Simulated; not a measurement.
# Angle-resolved view of the (100) face of hcp Mg (12-atom slab), part 3 of 3

Aim: the bands that angle-resolved photoemission would see on the (100) face of hcp Mg (12-atom slab), and the vacuum level.

DFT, PBEsol, plane-wave PAW, default files, scalar-relativistic.

So far, work function, upper face (eV): step 3 (relaxing the atoms) 3.68.

### 4. Layer-resolved bands, DOS and potential (continued)

Shapes are the site's partial DOS without matrix elements, which overweights lines from ligand s bands. Intensity, Mg L2,3 against emission energy less the core level's binding energy, zero at the Fermi level; read off at these points:

emission energy less the core level's binding energy (eV), intensity, Mg L2,3 (% of the unpolarised maximum) and a bar:
```
   -8.500        1.5 
   -8.250        1.8 
   -8.000        2.2 
   -7.750        2.8 #
   -7.500        3.8 #
   -7.250        5.7 #
   -7.000        9.4 ###
   -6.750       15.6 ####
   -6.500       23.7 #######
   -6.250       32.1 #########
   -6.000       40.0 ############
   -5.750       47.2 ##############
   -5.500       53.4 ################
   -5.250       59.4 ##################
   -5.000       65.6 ####################
   -4.750       70.4 #####################
   -4.500       74.5 ######################
   -4.250       79.5 ########################
   -4.000       84.1 #########################
   -3.750       88.0 ##########################
   -3.500       90.9 ###########################
   -3.250       91.4 ###########################
   -3.000       93.9 ############################
   -2.750       99.0 ##############################
   -2.625      100.0 ##############################
   -2.500       99.4 ##############################
   -2.250       96.8 #############################
   -2.000       94.5 ############################
   -1.750       90.3 ###########################
   -1.500       86.6 ##########################
   -1.250       82.6 #########################
   -1.000       73.8 ######################
   -0.750       63.6 ###################
   -0.500       55.8 #################
   -0.250       49.1 ###############
    0.000       31.1 #########
    0.250       10.0 ###
    0.500        2.5 
    0.750        1.5 
    1.000        1.2 
    1.250        1.0
```

The broadened DOS, unweighted empty DOS by E, zero at the Fermi level; read off at these points:

| E (eV) | broadened DOS, unweighted empty DOS (states/eV/cell) |
| --- | --- |
| -0.93 | 5.3e-5 |
| -0.82 | 3.9e-4 |
| -0.72 | 0.00235 |
| -0.62 | 0.0115 |
| -0.53 | 0.0457 |
| -0.42 | 0.149 |
| -0.33 | 0.401 |
| -0.23 | 0.892 |
| -0.12 | 1.66 |
| -0.03 | 2.63 |
| 0.07 | 3.59 |
| 0.17 | 4.35 |
| 0.28 | 4.84 |
| 0.38 | 5.09 |
| 0.47 | 5.25 |
| 0.57 | 5.42 |
| 0.68 | 5.63 |
| 0.78 | 5.86 |
| 0.88 | 6.08 |
| 0.97 | 6.21 |
| 1.07 | 6.26 |
| 1.18 | 6.25 |
| 1.27 | 6.26 |
| 1.38 | 6.37 |
| 1.48 | 6.59 |
| 1.57 | 6.86 |
| 1.68 | 7.05 |
| 1.77 | 7.01 |
| 1.88 | 6.73 |
| 1.98 | 6.32 |
| 2.08 | 5.99 |

Recipe: projected DOS times atomic cross section and asymmetry factor (linear light, 54.7° from the polarisation), occupied states only, Fermi edge at 77 K, a Lorentzian width of 0.1 eV growing by 0.08 eV per eV of binding energy, and a resolution of 0.35 eV. Each atom is damped by exp[−depth/(λ cos θ)], θ = 0° from the normal, λ from the universal curve. Curves are cut 10 eV under the photon energy, above any shell that the free atom's threshold puts out of reach, or at the lower edge of the window: 8.7 eV at 21.2 eV, 8.7 eV at 40.8 eV, 8.7 eV at 60 eV, 8.7 eV at 1486.7 eV and 8.7 eV at 8047.8 eV. A star in tables and legends marks shells that hold the states left over by the projection (26.5 % of the filled ones), a stand-in for orbitals that the files don't project on. Matrix elements of the solid and inelastic losses aren't modelled, nor non-dipole terms, which matter above 3 keV.

How the area divides among the shells (%):

```
 shell  21.2 eV  40.8 eV  60 eV  1486.7 eV  8047.8 eV
 Mg 3s     89.8     83.4   82.1       97.5       99.5
Mg 3p*     10.2     16.6   17.9        2.5        0.5
```

Regions along c: top from 21.0 to 26.7 Å, middle from 13.7 to 17.1 Å.

States with weight above 0.08 nearest the zero at X of the zone, within the window kept, -6.8 to 2.9 eV (levels that the program groups as degenerate share a row):

```csv
E (eV),"weight, total","weight, top","weight, middle"
-1.59,1.00,0.23,0.13
-1.47,1.00,0.23,0.14
-0.65,1.00,0.20,0.20
-0.53,1.00,0.21,0.19
0.43,1.00,0.16,0.22
0.55,1.00,0.17,0.22
1.76,1.00,0.18,0.15
1.79,1.00,0.06,0.38
1.80,1.00,0.04,0.31
1.85,1.00,0.21,0.14
```

States with weight above 0.08 nearest the zero at Γ of the zone, within the window kept, -6.8 to 2.9 eV (levels that the program groups as degenerate share a row):

```
E (eV)  weight, total  weight, top  weight, middle
 -1.26           1.00         0.15            0.04
 -1.12           1.00         0.04            0.35
 -0.78           1.00         0.13            0.05
 -0.73           1.00         0.22            0.30
 -0.34           1.00         0.20            0.31
 -0.14           1.00         0.26            0.20
  0.00           1.00         0.24            0.14
  0.53           1.00         0.22            0.13
  0.91           1.00         0.20            0.19
  1.17           1.00         0.31            0.09
```

States with weight above 0.08 nearest the zero at Y of the zone, within the window kept, -6.8 to 2.9 eV (levels that the program groups as degenerate share a row):

```
E (eV)  weight, total  weight, top  weight, middle
 -5.38           2.00         0.11            0.67
 -5.05           2.00         0.28            0.12
 -4.48           2.00         0.42            0.59
 -3.70           2.00         0.45            0.26
 -2.71           2.00         0.39            0.43
 -1.49           2.00         0.40            0.37
 -0.34           2.00         0.47            0.24
  1.14           2.00         0.45            0.43
  2.57           2.00         0.52            0.23
```

States with weight above 0.08 nearest the zero at S of the zone, within the window kept, -6.8 to 2.9 eV (levels that the program groups as degenerate share a row):

```
E (eV)  weight, total  weight, top  weight, middle
 -1.86           2.00         0.10            0.62
 -1.86           2.00         0.12            0.69
 -1.56           2.00         0.31            0.07
 -1.55           2.00         0.22            0.27
 -1.14           2.00         0.46            0.53
 -0.95           2.00         0.48            0.49
 -0.07           2.00         0.45            0.29
 -0.06           2.00         0.35            0.37
  0.84           2.00         0.39            0.40
  0.85           2.00         0.39            0.46
```

The largest force component on a free atom is 0.035 eV/Å, a little over the usual target of 0.03 eV/Å. At the Fermi level the DOS is 6.56 states/eV a cell.

### 5. What came out

- work function: 3.65 eV

What this shows: The Fermi level of the (100) face of hcp Mg (12-atom slab) lies 3.65 eV below the vacuum. No level with weight over 0.3 between −3.0 and 2.9 eV at the labelled points has over 36 % of its weight in the top region and under 6 % in the middle, the test used here for a surface state; levels near these limits can still be surface states of a thicker slab.

Wall times of the underlying runs (PBEsol, Mg, cutoff 420 eV), all on 4 threads of Arm Neoverse V1, shared host:

| run | atoms | k-mesh | dense mesh | wall time |
| --- | --- | --- | --- | --- |
| SCF, fields at the nuclei and DOS | 2 | 18×18×8 | 18×18×12 | 4 s |
| relaxation of atoms | 12 | 10×6×1 | – | 35 s |
| SCF, states at listed k-points, fields at the nuclei and DOS | 12 | 12×8×1 | – | 43 s |

[Logs are printed without paths, hosts, clocks, repeated set-up lines and the standing remarks that a program may print on its own settings, such as how far it seeks lower states.]

[Hosts, paths, dates, database ids (printed as entryN), source tags and the programs' standing remarks are cut or masked in the printed files.]

[Maps of the electrostatic potential energy from the program leave out the sawtooth potential of an applied field or a dipole correction, so their vacuum need not be flat; work functions include it.]
